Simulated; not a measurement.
# Optical response of a layer of PbO2 (model structure), part 2 of 2

A sheet has no bulk dielectric constant, so the results for PbO2 (model structure) are given per area. The structure is a model built here, which may or may not match a known phase.

DFT, PBE, plane-wave PAW, default files, scalar-relativistic, independent-particle optical response without local fields.

So far. Step 3 (Ground state and bands): There is a gap, 1.28 eV on the path, so no carriers' term is needed.

**4. Spectrum**

With the density converged, the vertical transitions are summed over the zone.

This step: DFT, PBE, plane-wave PAW, default files, scalar-relativistic, independent-particle optical response without local fields.

input.yaml reads:

```yaml
crystal:
  lattice:
    - [3.4132639558, -3.0e-09, 0.0]
    - [1.7066319805, 2.9559732941, 0.0]
    - [0.0, 0.0, 17.12]
  atoms:
    - { symbol: Pb, position: [0.3333333333, 0.3333333333, 0.5] }
    - { symbol: O, position: [0.0, 0.0, 0.4379714786] }
    - { symbol: O, position: [0.6666666667, 0.6666666667, 0.5620285214] }
kpoints:
  mp_grid: { grid: [9, 9, 1] }
scf:
  occupations: { method: fixed }
hamiltonian:
  xc: pbe
  pseudopotentials: { kind: paw }
output:
  optics:
    e_range: [0, 10]
    de: 0.05
    sigma: 0.1
    nscf_kmesh: { grid: [18, 18, 1] }
    bands: { spectra_wanted_up_to: 10 }
```

The run is started by

```console
dft run input.yaml --threads 4 --pin off --max-ram 8192MiB --backend cpu --events-out ev --progress --plain --runs-dir out
```

Numbers of over 12 decimals in the logs are rounded to 6 here.

Output:

```text
[...]
Crystal: 3 atoms, lattice volume = 172.733 Å³
Basis set: ecut = 420 eV, 3381 PW (Γ)
Bands: 17, of which v1, the nominal top of the filled ones, is band 13 counted from 1 (12 counted from 0)
Symmetry: 12 space group operations
[...]
k-points: 12 of 81
[...]
SCF iter   1: F=—  HF=-13038.435530 eV  |F-HF|=—  |Δ(HF+E_count)|=         —  Δρ=1.65e-3  dr2=3.85e-3  ethr=1.77e-3  ⟨swp⟩=5.1  Hψ=1100  notcnv=0  defer=20
[...]
SCF iter   9: F=-13038.436450 eV  HF=-13038.436450 eV  |F-HF|=1.27e-11  |Δ(HF+E_count)|=  9.64e-11  Δρ=2.77e-8  dr2=1.36e-12  ethr=1.00e-12  ⟨swp⟩=9.2  Hψ=1192  notcnv=0
SCF 1 converged in 9 iterations: F = -13038.436450 eV  dr2 = 1.36e-12
[...]
output.optics: what the bands over the 27 summed would add to eps1, eps2 and the energy-loss function is held between a lower and an upper bound (11 Lanczos steps). eps1, eps2 and their loss function (loss_summed_bands) are given on every row as the summed bands alone make them. Along an axis, on a row where the two bounds hold the loss function to about 1 % of the greater of itself and 0.5 % of |1/eps|, its cell (loss_completed) is given, with the completed eps1 and eps2 that it is formed of (a cell that is left empty reads nan in the table and null in the record). The two bounds hold it so along every axis on all 201 rows up to 10.000 eV. [rest of the remark cut]
SCF converged after 9 iterations
Free energy (F): -13038.436450 eV
[...]
Internal energy: -13038.436450 eV  (E = F + TS)
E sigma→0 (E₀):  -13038.436450 eV
Fermi energy:    -4.210706 eV
[...]
--- Band table (eV; the first three rows and the last of 12) ---
  k-point 0: bands = [... 9 lower, -5.3600, -4.7357, -4.5493, -4.5493, -2.9233, 0.9651, 3.5131, 3.8036]
  k-point 1: bands = [... 9 lower, -5.5344, -4.9192, -4.5350, -4.5227, -2.5141, 1.3595, 3.6465, 4.0232]
  k-point 2: bands = [... 9 lower, -5.9522, -5.1468, -4.4645, -4.4551, -1.7352, 2.1086, 3.8153, 4.6691]
  k-point 11: bands = [... 9 lower, -7.1148, -6.4065, -4.2924, -4.2924, -0.4390, 4.6430, 4.9740, 4.9740]
```

It took 8.6 s on 4 threads of Intel Xeon Platinum 8488C (Sapphire Rapids), shared host; peak memory 0.79 GiB; 32 s of CPU time.

Read-outs, printed or worked out from the files:

* static polarisability along x: 2.185 Å
* onset (0.5 % absorbance, or the direct gap if higher): 2.132 eV
* strongest absorbance peak: 6.833 eV
* peak absorbance: 20.78 %
* least direct gap on the mesh: 1.626 eV
* bands summed: 27
* spectra valid up to: 14.55 eV
* program's estimate of the k-sum error in Im epsilon: 0.11 %
* electrons in the f-sum: 9.301

The absorbance of the free sheet, E ∥ x or y has structure finer than the step of the table below, so its rows give means over 0.25 eV, whole bins alone (the curve runs from 0 to 10 eV). Peaks (eV: height): 5.750: 13.3, 6.850: 20.7.

Table of absorbance of the free sheet, E ∥ x or y by photon energy; means over each step:

```csv
photon energy (eV),"absorbance of the free sheet, E ∥ x or y (%)"
1.25,0
1.50,0.0108
1.75,0.172
2.00,0.379
2.25,0.755
2.50,3.18
2.75,4.08
3.00,4.11
3.25,4.25
3.50,3.88
3.75,3.50
4.00,3.54
4.25,4.12
4.50,4.15
4.75,4.03
5.00,4.37
5.25,5.16
5.50,8.04
5.75,12.4
6.00,9.98
6.25,8.86
6.50,9.96
6.75,17.6
7.00,14.1
7.25,7.40
7.50,4.87
7.75,3.56
8.00,3.00
8.25,3.99
8.50,2.94
8.75,2.72
9.00,2.93
9.25,2.98
9.50,2.32
9.75,3.15
```

The Im polarisability per area, E ∥ x or y has structure finer than the step of the table below, so its rows give means over 0.5 eV, whole bins alone (the curve runs from 0 to 10 eV). Peaks (eV: height): 2.60: 2.57, 5.75: 4.21, 6.85: 6.08.

Im polarisability per area, E ∥ x or y against photon energy; means over each step:

photon energy (eV), Im polarisability per area, E ∥ x or y (Å) and a bar:
```
      1.0       0.00 
      1.5       0.03 
      2.0       0.30 ##
      2.5       1.81 ##############
      3.0       2.26 ##################
      3.5       1.83 ##############
      4.0       1.47 ###########
      4.5       1.52 ############
      5.0       1.45 ###########
      5.5       2.64 #####################
      6.0       3.07 ########################
      6.5       3.01 #######################
      7.0       3.86 ##############################
      7.5       1.12 #########
      8.0       0.65 #####
      8.5       0.62 #####
      9.0       0.55 ####
      9.5       0.43 ###
```

The Re polarisability per area, E ∥ x or y by photon energy:

```csv
photon energy (eV),"Re polarisability per area, E ∥ x or y (Å)"
0.00,2.18
0.25,2.19
0.50,2.22
0.75,2.26
1.00,2.33
1.25,2.43
1.50,2.61
1.75,2.86
2.00,3.06
2.25,3.54
2.50,3.95
2.75,2.50
3.00,2.02
3.25,1.67
3.50,1.31
3.75,1.39
4.00,1.54
4.25,1.66
4.50,1.40
4.75,1.60
5.00,1.84
5.25,2.17
5.50,2.85
5.75,1.52
6.00,0.318
6.25,0.648
6.50,1.25
6.75,1.36
7.00,-3.01
7.25,-2.20
7.50,-1.64
7.75,-1.19
8.00,-0.788
8.25,-0.460
8.50,-0.661
8.75,-0.336
9.00,-0.237
9.25,-0.324
9.50,-0.0135
9.75,0.156
10.00,0.165
```

**5. Static response with local fields**

Perturbation theory gives the static response with local fields and the functional's kernel, and it needs no empty bands.

This step: DFT, PBE, plane-wave PAW, default files, scalar-relativistic, static field response by perturbation theory with local fields.

input.yaml, the sections that differ from step 4:

```yaml
crystal:
  lattice:
    - [3.4132639558, -3.0e-09, 0.0]
    - [1.7066319805, 2.9559732941, 0.0]
    - [0.0, 0.0, 17.12]
  atoms:
    - { symbol: Pb, position: [0.3333333333, 0.3333333333, 0.5] }
    - { symbol: O, position: [0.0, 0.0, 0.4379714786] }
    - { symbol: O, position: [0.6666666667, 0.6666666667, 0.5620285214] }
  periodic: [true, true, false]
dielectric: {}
# kpoints, scf, hamiltonian: as in step 4
# output: removed
```

Output:

```text
[...]
Warning: crystal.symmetry: narrowed to the stabiliser of the run's FFT grids — unitary ops 12 → 6. A dielectric: run reduces its k-points by its symmetry operations and, unless it solves one direction alone, fills in the field directions that it does not solve by them, which is exact only for operations that map its FFT grids onto themselves: under any other, a row that it fills in would bear another direction's share of the grids' error, or an atom's Born charges a like atom's. Excluded: 6 operations. The run can therefore solve more perturbations, solve them on more k-points, or both, and cost more. [rest of the remark cut]
[...]
Crystal: 3 atoms, lattice volume = 282.988 Å³
Basis set: ecut = 420 eV, 5541 PW (Γ), exchange–correlation on 48×48×384 points (8 copies of the dense FFT grid, shifted against one another)
Bands: 17, of which v1, the nominal top of the filled ones, is band 13 counted from 1 (12 counted from 0)
Symmetry: 12 space group operations
k-points: 25 of 81 (irreducible under 2 space group operations, time reversal used)
[...]
SCF iter   1: F=—  HF=-13038.434905 eV  |F-HF|=—  |Δ(HF+E_count)|=         —  Δρ=1.30e-3  dr2=3.98e-3  ethr=1.77e-3  ⟨swp⟩=7.1  Hψ=2743  notcnv=0  defer=50
[...]
SCF iter   8: F=-13038.436394 eV  HF=-13038.436394 eV  |F-HF|=2.09e-10  |Δ(HF+E_count)|=   2.62e-9  Δρ=1.08e-7  dr2=1.86e-11  ethr=1.00e-12  ⟨swp⟩=17.2  Hψ=3661  notcnv=0
SCF 1 converged in 8 iterations: F = -13038.436394 eV  dr2 = 1.86e-11
[...]
DFPT response loops at Γ: preconditioner auto → none (the input reference at scf.mixing.eps_inf says where Resta's filter doesn't serve); β = 0.50; Broyden in place of MSR1
── the response to a field inside a basis, on 10×10×1 k-points: an SCF that follows is theirs, and a resumed run solves both again ──
Bands: 14, of which v1, the nominal top of the filled ones, is band 13 counted from 1 (12 counted from 0)
k-points: 30 of 100 (irreducible under 2 space group operations, time reversal used)
[...]
Eigensolver: Dense (30 Hₖ)
SCF iter   1: F=—  HF=-13038.433589 eV  |F-HF|=—  |Δ(HF+E_count)|=         —  Δρ=1.47e-4  dr2=1.26e-5  ethr=1.00e-1
[...]
SCF iter   4: F=-13038.433591 eV  HF=-13038.433591 eV  |F-HF|=5.91e-9  |Δ(HF+E_count)|=   2.15e-8  Δρ=4.15e-6  dr2=1.69e-8  ethr=5.28e-9
SCF 1 converged in 4 iterations: F = -13038.433591 eV  dr2 = 1.69e-8
[...]
SCF converged after 8 iterations
Free energy (F): -13038.436394 eV
[...]
Internal energy: -13038.436394 eV  (E = F + TS)
E sigma→0 (E₀):  -13038.436394 eV
Fermi energy:    -8.091066 eV
[...]
--- Band table (eV; the first three rows and the last of 25) ---
  k-point 0: bands = [... 9 lower, -9.2404, -8.6160, -8.4297, -8.4297, -6.8036, -2.9154, -0.3096, -0.1794]
  k-point 1: bands = [... 9 lower, -9.4147, -8.7996, -8.4153, -8.4030, -6.3945, -2.5211, -0.1903, 0.0393]
  k-point 2: bands = [... 9 lower, -9.8326, -9.0272, -8.3449, -8.3355, -5.6156, -1.7720, -0.0593, 0.6899]
  k-point 24: bands = [... 9 lower, -10.8634, -9.8441, -8.3033, -8.0911, -4.4693, -0.0838, 0.8311, 2.0583]
--- Dielectric response (ions clamped): 3 representative field directions + reference, inside a basis on a mesh of 100 k-points (Σ response iterations 18) ---
  ε∞ (high-frequency dielectric tensor):
        1.940160     0.000000     0.000000
        0.000000     1.940160     0.000000
        0.000000     0.000000     1.113290
  α∞ (the layer's polarisability for a field applied outside it; Å, Gaussian; ε∞ is over the cell's 28.048 Å):
        2.098404     0.000000     0.000000
        0.000000     2.098404     0.000000
        0.000000     0.000000     0.252859
  Born effective charges Z* (e; rows j = field, columns β = displacement):
    site 0:
         4.88985    0.00000    0.00000
         0.00000    4.88985    0.00000
         0.00000    0.00000    0.57150
    site 1:
        -2.44492   -0.00000   -0.00000
        -0.00000   -2.44492   -0.00000
        -0.00000   -0.00000   -0.28575
    site 2:
        -2.44492   -0.00000   -0.00000
        -0.00000   -2.44492   -0.00000
        -0.00000   -0.00000   -0.28575
  Z* charge neutrality: 3.111e-3 e pre-enforcement
  solved inside a basis spanned on kpoints, on 10×10×1 k-points, its susceptibility summed on 14×14×1: ε∞ is read to err by 4.5e-3, Z* by 1.8e-2 e (field_mesh: kpoints solves on kpoints); Z* is corrected for what the basis lacks
```

Elapsed: 22 s, on 4 threads; peak memory 1.1 GiB; 78 s of CPU time.

Read-outs, printed or worked out from the files:

| Item | Value |
| --- | --- |
| static polarisability along x | 2.098 Å |

Polarisability per area with local fields (Å):

```
2.10 0.00 0.00
0.00 2.10 0.00
0.00 0.00 0.25
```

Diagonal elements. Born, by row:

```csv
atom,Z*xx (e),Z*yy (e),Z*zz (e)
Pb1,4.89,4.89,0.572
O2,-2.445,-2.445,-0.286
O3,-2.445,-2.445,-0.286
```

The principal values of the polarisability per area with local fields are 0.25, 2.10 and 2.10 Å.

**6. Results**

| Item | Value |
| --- | --- |
| gap on the path | 1.28 eV |
| least direct gap on the path | 1.63 eV |
| static polarisability along x | 2.18 Å |
| onset (0.5 % absorbance, or the direct gap if higher) | 2.13 eV |
| strongest absorbance peak | 6.83 eV |
| peak absorbance | 20.8 % |
| static polarisability along x (static response with local fields) | 2.10 Å |

At this level (PBE, independent particles) the PbO2 sheet has a static in-plane polarisability of 2.18 Å (2.10 Å with local fields) and absorbs 0.6 % of green light at normal incidence. The gap is indirect (1.28 eV), so absorption without phonons can begin only at the direct gap of 1.63 eV. The absorbance passes 0.5 % only at 2.13 eV, 0.51 eV above the least direct gap: the lowest transitions are weak or forbidden for this polarisation, or few states take part. In the base run the highest peak of the absorbance is 20.8 % of normally incident light, at 6.83 eV (E ∥ x, up to 10 eV). With local fields and the functional's kernel the static response is 2.10 against 2.18 for independent particles (-4 %). In the base spectrum excitons and phonon-assisted transitions are missing, and so are local fields; PBE gaps are as a rule too small, which pulls the onset down and the polarisability up, while the missing spin-orbit coupling works the other way with such heavy atoms. In the base run ε includes the program's bounded estimate of what the bands above those summed add. Spin-orbit coupling is left out although heavy atoms are present. In the base run the cell is 17.1 Å high, and the in-plane polarisability is (ε − 1) times that height over 4π; a run in another cell uses its own height.

[Logs are printed without paths, hosts, clocks, repeated set-up lines and the standing remarks that a program may print on its own settings, such as how far it seeks lower states.]

[Hosts, paths, dates, database ids (printed as entryN), source tags and the programs' standing remarks are cut or masked in the printed files.]
